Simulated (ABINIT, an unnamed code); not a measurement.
# W (Tungsten): phonons and their coupling to the electrons, part 5 of 6

Aim: phonons of metallic W (Tungsten) and how strongly they couple to the electrons.

ABINIT 10.8.3; DFT PBE, scalar-relativistic, plane waves, PseudoDojo norm-conserving pseudopotentials.

So far, electron-phonon coupling constant: step 10 (coupling on the Fermi surface) 0.226. Also logarithmic mean frequency weighted by the coupling (K): step 10 216. The relaxed cell has a = 3.184 Å (conventional setting).

## Step 11: Coupling on the Fermi surface

The same sum with Gaussians of 0.14 eV shows how far λ hangs on the way of summing.

Contents of eph.abi:

```
# electron-phonon driver
optdriver 7
eph_task 1
getwfk_filepath "nscfo_WFK"
getddb_filepath "all_DDB"
getdvdb_filepath "all_DVDB"
ddb_ngqpt 4 4 4
eph_intmeth 1
eph_fsmear 0.005
eph_fsewin 0.15
symdynmat 0
dipdip 0
dipquad 0
quadquad 0
ph_ngqpt 12 12 12
ph_nqshift 1
ph_qshift 0.0 0.0 0.0
ph_intmeth 1
ph_smear 3.0 meV
ph_ndivsm 8
ph_nqpath 6
ph_qpath 
    0.0 0.0 0.0
    0.5 -0.5 0.5
    0.0 0.0 0.5
    0.0 0.0 0.0
    0.25 0.25 0.25
    0.5 -0.5 0.5
prtphdos 0

# basis, mesh and filling
ecut 31.0
ngkpt 32 32 32
nshiftk 1
shiftk 0.0 0.0 0.0
istwfk *1
occopt 7
tsmear 0.01
nband 13
nstep 100
diemac 1000000.0
prtebands 0
prtgsr 0

# cell and atoms
acell 3*1.0 Angstrom
rprim 
    -1.59179952 1.59179952 1.59179952
    1.59179952 -1.59179952 1.59179952
    1.59179952 1.59179952 -1.59179952
ntypat 1
znucl 74
natom 1
typat 1
xred 
    0.0 0.0 0.0
pp_dirpath "./pseudo"
pseudos "W.upf"
```

The run is started by

```bash
$ OMP_NUM_THREADS=1 mpirun -n 16 abinit eph.abi > eph.log
```

eph.abo, the main output file:

```text
[banners, grids, parts of the stress and lines that vanish by symmetry left out]
- input  file    -> eph.abi
- output file    -> eph.abo
- root for input  files -> ephi
- root for output files -> epho

 Symmetries : space group Im -3 m (#229); Bravais cI (body-center cubic)
================================================================================
 Values of the parameters that define the memory need of the present run
     intxc =       0    ionmov =       0      iscf =       7    lmnmax =       8
     lnmax =       8     mgfft =      30  mpssoang =       4    mqgrid =    3001
     natom =       1  nloc_mem =       1    nspden =       1   nspinor =       1
    nsppol =       1      nsym =      48    n1xccc =    2501    ntypat =       1
    occopt =       7   xclevel =       2
-    mband =          13        mffmem =           1         mkmem =          57
       mpw =         935          nfft =       27000          nkpt =         897
================================================================================
================================================================================

--------------------------------------------------------------------------------
------------- Echo of variables that govern the present computation ------------
--------------------------------------------------------------------------------
-
- outvars: echo of selected default values
-   iomode0 =  0 , fftalg0 =312 , wfoptalg0 =  0
-
- outvars: echo of global parameters not present in the input file
-  max_nthreads =    1
-
 -outvars: echo values of preprocessed input variables --------
            acell      1.8897261259E+00  1.8897261259E+00  1.8897261259E+00 Bohr
              amu      1.83850000E+02
        ddb_ngqpt        4    4    4
           dipdip           0
          dipquad           0
             ecut      3.10000000E+01 Hartree
       eph_fsewin      1.50000000E-01 Hartree
       eph_fsmear      5.00000000E-03 Hartree
      eph_intmeth           1
-          fftalg         312
           istwfk        1    0    0    0    0    0    0    0    0    0
                         0    0    0    0    0    0    1    0    0    0
                         0    0    0    0    0    0    0    0    0    0
                         0    0    0    0    0    0    0    0    0    0
                         0    0    0    0    0    0    0    0    0    0
                       outvar_i_n : Printing only first  50 k-points.
              ixc     -101130
              kpt      0.00000000E+00  0.00000000E+00  0.00000000E+00
                       3.12500000E-02  0.00000000E+00  0.00000000E+00
                       6.25000000E-02  0.00000000E+00  0.00000000E+00
                       9.37500000E-02  0.00000000E+00  0.00000000E+00
                       [...]
                       outvar_i_n : Printing only first  50 k-points.
         kptrlatt       32    0    0      0   32    0      0    0   32
          kptrlen      1.66723893E+02
P           mkmem          57
            natom           1
            nband          13
            ngfft          30      30      30
             nkpt         897
            nstep         100
             nsym          48
           ntypat           1
              occ      2.000000  2.000000  2.000000  2.000000  2.000000  2.000000
                       2.000000  0.000000  0.000000  0.000000  0.000000  0.000000
                       0.000000
                       2.000000  2.000000  2.000000  2.000000  2.000000  2.000000
                       [...]
                       prtocc : prtvol=0, do not print more k-points.
           occopt           7
        optdriver           7
       ph_intmeth        1
        ph_ndivsm           8
         ph_ngqpt       12   12   12
        ph_nqpath           6
         ph_smear      1.10247967E-04 Hartree
        prtebands           0
           prtgsr           0
         prtphdos           0
         quadquad           0
            rprim     -1.5917995200E+00  1.5917995200E+00  1.5917995200E+00
                       1.5917995200E+00 -1.5917995200E+00  1.5917995200E+00
                       1.5917995200E+00  1.5917995200E+00 -1.5917995200E+00
          spgroup         229
        symdynmat        0
           symrel      1  0  0   0  1  0   0  0  1      -1  0  0   0 -1  0   0  0 -1
                      -1 -1 -1   0  0  1   0  1  0       1  1  1   0  0 -1   0 -1  0
                       0  1  0   1  0  0  -1 -1 -1       0 -1  0  -1  0  0   1  1  1
                       0  0  1  -1 -1 -1   1  0  0       0  0 -1   1  1  1  -1  0  0
                       [...]
            typat      1
              wtk        0.00003    0.00037    0.00037    0.00037    0.00037    0.00037
                         0.00037    0.00037    0.00037    0.00037    0.00037    0.00037
                         0.00037    0.00037    0.00037    0.00037    0.00018    0.00073
                         0.00146    0.00146    0.00146    0.00146    0.00146    0.00146
                       [...]
                       outvars : Printing only first  50 k-points.
            znucl       74.00000

================================================================================

 chkinp: Checking input parameters for consistency.

================================================================================
== DATASET  1 ==================================================================
-   mpi_nproc: 16, omp_nthreads: 1 (-1 if OMP is not activated)

--- !DatasetInfo
iteration_state: {dtset: 1, }
dimensions: {natom: 1, nkpt: 897, mband: 13, nsppol: 1, nspinor: 1, nspden: 1, mpw: 935, }
cutoff_energies: {ecut:  31.0, pawecutdg:  -1.0, }
electrons: {nelect:   1.40000000E+01, charge:   0.00000000E+00, occopt:   7.00000000E+00, tsmear:   1.00000000E-02, }
meta: {optdriver: 7, eph_task: 1, }
...

 mkfilename: getwfk from: nscfo_WFK

 mkfilename: getddb from: all_DDB

 mkfilename: getdvdb from: all_DVDB

- Reading GS states from WFK file: nscfo_WFK
- Reading DDB from file: all_DDB
- Reading DVDB from file: all_DVDB

  ==== Info on the Cryst% object ====
 Real(R)+Recip(G) space primitive vectors, cartesian coordinates (Bohr,Bohr^-1):
 R(1)= -3.0080651  3.0080651  3.0080651  G(1)=  0.0000000  0.1662198  0.1662198
 R(2)=  3.0080651 -3.0080651  3.0080651  G(2)=  0.1662198  0.0000000  0.1662198
 R(3)=  3.0080651  3.0080651 -3.0080651  G(3)=  0.1662198  0.1662198  0.0000000
 Unit cell volume ucvol=  1.0887338E+02 bohr^3
 Angles (23,13,12)=  1.09471221E+02  1.09471221E+02  1.09471221E+02 degrees
 Time-reversal symmetry is present
 Reduced atomic positions [iatom, xred, symbol]:
    1)    0.0000000  0.0000000  0.0000000   W

 DDB file with 8 blocks has been read.
- Cannot find dielectric tensor and Born effective charges in DDB file: all_DDB
 Values initialized with zeros.
- Cannot find quadrupole tensor in DDB file: all_DDB
 Values initialized with zeros.
       Homogeneous q point set in the B.Z.
 Grid q points  :       64
  1)   0.00000000E+00  0.00000000E+00  0.00000000E+00
  2)   2.50000000E-01  0.00000000E+00  0.00000000E+00
  3)   5.00000000E-01  0.00000000E+00  0.00000000E+00
  4)  -2.50000000E-01  0.00000000E+00  0.00000000E+00
  5)   0.00000000E+00  2.50000000E-01  0.00000000E+00
  6)   2.50000000E-01  2.50000000E-01  0.00000000E+00
  7)   5.00000000E-01  2.50000000E-01  0.00000000E+00
  8)  -2.50000000E-01  2.50000000E-01  0.00000000E+00
  9)   0.00000000E+00  5.00000000E-01  0.00000000E+00
 10)   2.50000000E-01  5.00000000E-01  0.00000000E+00
 11)   5.00000000E-01  5.00000000E-01  0.00000000E+00
 12)  -2.50000000E-01  5.00000000E-01  0.00000000E+00
 13)   0.00000000E+00 -2.50000000E-01  0.00000000E+00
 14)   2.50000000E-01 -2.50000000E-01  0.00000000E+00
[...]
58)   2.50000000E-01  5.00000000E-01 -2.50000000E-01
 59)   5.00000000E-01  5.00000000E-01 -2.50000000E-01
 60)  -2.50000000E-01  5.00000000E-01 -2.50000000E-01
 61)   0.00000000E+00 -2.50000000E-01 -2.50000000E-01
 62)   2.50000000E-01 -2.50000000E-01 -2.50000000E-01
 63)   5.00000000E-01 -2.50000000E-01 -2.50000000E-01
 64)  -2.50000000E-01 -2.50000000E-01 -2.50000000E-01

 The interatomic forces have been obtained

--- Pseudopotential description ------------------------------------------------
- pspini: atom type   1  psp file is ./pseudo/W.upf

   1.63903531E+02                                ecore*ucvol(ha*bohr**3)
--------------------------------------------------------------------------------

 Linear tetrahedron method.
 Mesh step:  10.0 (meV) with npts: 10470
 From emin: -60.5 to emax:  44.1 (eV)
 Number of k-points in the IBZ: 897
 Fermi level:   1.91981946E+01 (eV)
 Total electron DOS at Fermi level in states/eV:   4.07354169E-01
 Total number of electrons at eF:   14.0

- Writing electron DOS to file: epho_EDOS

 ==== Fermi surface info ====
 FS integration done with gaussian method and broadening:  0.1 (meV)
 Total number of k-points in the full mesh: 32768
 For spin: 1
    Number of BZ k-points close to the Fermi surface: 32725 [ 99.9 %]
    Maximum number of bands crossing the Fermi level: 6
    min band: 5
    Max band: 10

 q-point =    0.000000E+00    0.000000E+00    0.000000E+00
 Mode number    Frequency (Ha)  Linewidth (Ha)  Lambda(q,n)
    1        0.000000E+00    0.000000E+00    0.000000E+00
    2        0.000000E+00    0.000000E+00    0.000000E+00
    3        0.000000E+00    0.000000E+00    0.000000E+00

 q-point =    2.500000E-01    0.000000E+00    0.000000E+00
 Mode number    Frequency (Ha)  Linewidth (Ha)  Lambda(q,n)
    1        4.468999E-04    9.747948E-07    1.401587E-01
    2        4.494264E-04    2.855097E-07    4.059111E-02
    3        7.286395E-04    2.243755E-06    1.213605E-01

 q-point =    5.000000E-01    0.000000E+00    0.000000E+00
 Mode number    Frequency (Ha)  Linewidth (Ha)  Lambda(q,n)
    1        5.916145E-04    9.364385E-06    7.682965E-01
    2        6.624198E-04    6.111733E-07    3.999678E-02
    3        9.861947E-04    4.740886E-06    1.399785E-01

 q-point =    2.500000E-01    2.500000E-01    0.000000E+00
 Mode number    Frequency (Ha)  Linewidth (Ha)  Lambda(q,n)
    1        6.640119E-04    1.757929E-06    1.144925E-01
    2        7.466942E-04    1.335059E-06    6.876098E-02
    3        8.825041E-04    1.444806E-06    5.327253E-02

 q-point =    2.500000E-01    2.500000E-01    2.500000E-01
 Mode number    Frequency (Ha)  Linewidth (Ha)  Lambda(q,n)
    1        8.030906E-04    1.103592E-06    4.913678E-02
    2        8.030906E-04    1.103592E-06    4.913678E-02
[...]
q-point =   -2.500000E-01    2.500000E-01    2.500000E-01
 Mode number    Frequency (Ha)  Linewidth (Ha)  Lambda(q,n)
[...]
3        8.898486E-04    4.573228E-06    1.658509E-01

 q-point =    5.000000E-01    5.000000E-01    2.500000E-01
 Mode number    Frequency (Ha)  Linewidth (Ha)  Lambda(q,n)
    1        6.897313E-04    6.367280E-06    3.843452E-01
    2        8.065514E-04    2.259543E-06    9.974333E-02
    3        9.101646E-04    5.416060E-07    1.877461E-02

 q-point =    5.000000E-01    5.000000E-01    5.000000E-01
 Mode number    Frequency (Ha)  Linewidth (Ha)  Lambda(q,n)
    1        7.956217E-04    2.754627E-06    1.249617E-01
    2        7.956217E-04    2.754627E-06    1.249617E-01
    3        7.956217E-04    2.754623E-06    1.249615E-01

 lambda=   0.3801

== END DATASET(S) ==============================================================
================================================================================

 -outvars: echo values of variables after computation
            acell      1.8897261259E+00  1.8897261259E+00  1.8897261259E+00 Bohr
           etotal      0.0000000000E+00
            fcart      0.0000000000E+00  0.0000000000E+00  0.0000000000E+00
           strten      0.0000000000E+00  0.0000000000E+00  0.0000000000E+00
================================================================================
```

This step gave:

```
electron-phonon coupling constant                   : 0.3801
logarithmic mean frequency weighted by the coupling : 212.8 K
```

Couplings of single modes at the solved wavevectors; frequencies and widths converted from Hartree. Mode couplings:

```
  q (fractions)  mode  frequency (cm⁻¹)  lambda  linewidth (GHz)
       0.25 0 0     1              98.1  0.1402             6.41
       0.25 0 0     2              98.6  0.0406             1.88
       0.25 0 0     3             159.9  0.1214            14.76
        0.5 0 0     1             129.8  0.7683            61.61
        0.5 0 0     2             145.4    0.04             4.02
        0.5 0 0     3             216.4    0.14            31.19
    0.25 0.25 0     1             145.7  0.1145            11.57
    0.25 0.25 0     2             163.9  0.0688             8.78
    0.25 0.25 0     3             193.7  0.0533             9.51
 0.25 0.25 0.25     1             176.3  0.0491             7.26
 0.25 0.25 0.25     2             176.3  0.0491             7.26
 0.25 0.25 0.25     3             176.3  0.0491             7.26
-0.25 0.25 0.25     1               131  0.1362            11.12
-0.25 0.25 0.25     2               131  0.1362            11.12
-0.25 0.25 0.25     3             195.3  0.1659            30.09
   0.5 0.5 0.25     1             151.4  0.3843            41.89
   0.5 0.5 0.25     2               177  0.0997            14.87
   0.5 0.5 0.25     3             199.8  0.0188             3.56
    0.5 0.5 0.5     1             174.6   0.125            18.12
    0.5 0.5 0.5     2             174.6   0.125            18.12
    0.5 0.5 0.5     3             174.6   0.125            18.12
```

ω_log is not in the output file: it is worked out here from the mode couplings with the weights of the stars. The run also writes an interpolated α²F; it is smeared by 3 meV, which distorts soft spectra, and is not used here.

λ sums to 0.38 on the q mesh, where the acoustic modes at Γ count as zero, against 0.23 by tetrahedra; the strongest single coupling, 0.77, is that of mode 1 at q = (0.5 0 0).

## Step 12: Coupling on the Fermi surface

The same sum with Gaussians of 0.27 eV shows how far λ hangs on the way of summing.

eph.abi, as its differences from that of step 11:

```diff
@@ -8,3 +8,3 @@
 eph_intmeth 1
-eph_fsmear 0.005
+eph_fsmear 0.01
 eph_fsewin 0.15
```

eph.abo, the main output file:

```text
[banners, grids, parts of the stress and lines that vanish by symmetry left out]
- input  file    -> eph.abi
- output file    -> eph.abo
- root for input  files -> ephi
[...]
Symmetries : space group Im -3 m (#229); Bravais cI (body-center cubic)
[...]
mpw =         935          nfft =       27000          nkpt =         897
[...]
== DATASET  1 ==================================================================
[...]
cutoff_energies: {ecut:  31.0, pawecutdg:  -1.0, }
[...]
Total number of k-points in the full mesh: 32768
[...]
lambda=   0.3834
[...]
fcart      0.0000000000E+00  0.0000000000E+00  0.0000000000E+00
           strten      0.0000000000E+00  0.0000000000E+00  0.0000000000E+00
================================================================================

[key lines of the parts left out:]
Fermi level:   1.91981946E+01 (eV)
```

This step gave:

```yaml
electron_phonon_coupling_constant: 0.3834
logarithmic_mean_frequency_weighted_by_the_coupling: 213.8 K
```

Couplings of single modes at the solved wavevectors; frequencies and widths converted from Hartree. Mode couplings:

```
  q (fractions)  mode  frequency (cm⁻¹)  lambda  linewidth (GHz)
       0.25 0 0     1              98.1  0.1247             5.71
       0.25 0 0     2              98.6  0.0532             2.46
       0.25 0 0     3             159.9  0.0953             11.6
        0.5 0 0     1             129.8  0.6933             55.6
        0.5 0 0     2             145.4  0.0469             4.72
        0.5 0 0     3             216.4  0.0976            21.75
    0.25 0.25 0     1             145.7  0.1105            11.16
    0.25 0.25 0     2             163.9  0.0595              7.6
    0.25 0.25 0     3             193.7  0.0654            11.67
 0.25 0.25 0.25     1             176.3  0.0739            10.93
 0.25 0.25 0.25     2             176.3  0.0739            10.93
 0.25 0.25 0.25     3             176.3  0.0739            10.93
-0.25 0.25 0.25     1               131   0.195            15.93
-0.25 0.25 0.25     2               131   0.195            15.93
-0.25 0.25 0.25     3             195.3  0.1371            24.87
   0.5 0.5 0.25     1             151.4  0.3373            36.77
   0.5 0.5 0.25     2               177  0.1286            19.16
   0.5 0.5 0.25     3             199.8  0.0457             8.67
    0.5 0.5 0.5     1             174.6  0.2788            40.43
    0.5 0.5 0.5     2             174.6  0.2788            40.43
    0.5 0.5 0.5     3             174.6  0.2788            40.43
```

ω_log is not in the output file: it is worked out here from the mode couplings with the weights of the stars. The run also writes an interpolated α²F; it is smeared by 3 meV, which distorts soft spectra, and is not used here.

λ sums to 0.38 on the q mesh, where the acoustic modes at Γ count as zero, against 0.23 by tetrahedra; the strongest single coupling, 0.69, is that of mode 1 at q = (0.5 0 0).

## Step 13: The ways of summing compared

On a dense enough mesh, tetrahedra and narrow Gaussians give the same coupling.

λ by way of summing:

```
Fermi-surface sums  lambda (q mesh)  ω_log (K)
        tetrahedra            0.226      215.9
 Gaussian 0.005 Ha           0.3801      212.8
  Gaussian 0.01 Ha           0.3834      213.8
```

An estimate of Tc was made after this but is left out, as negligible.

On the q mesh λ spans 0.23 to 0.38, the two Gaussian sums agreeing with each other and not with the tetrahedra, so it is not settled.

(Continued in part 6 of 6.)

[Host names and launcher messages were left out of these logs when they were recorded.]

[Logs are printed without paths, hosts, clocks, repeated set-up lines and the standing remarks that a program may print on its own settings, such as how far it seeks lower states.]

[Hosts, paths, dates, database ids (printed as entryN), source tags and the programs' standing remarks are cut or masked in the printed files.]
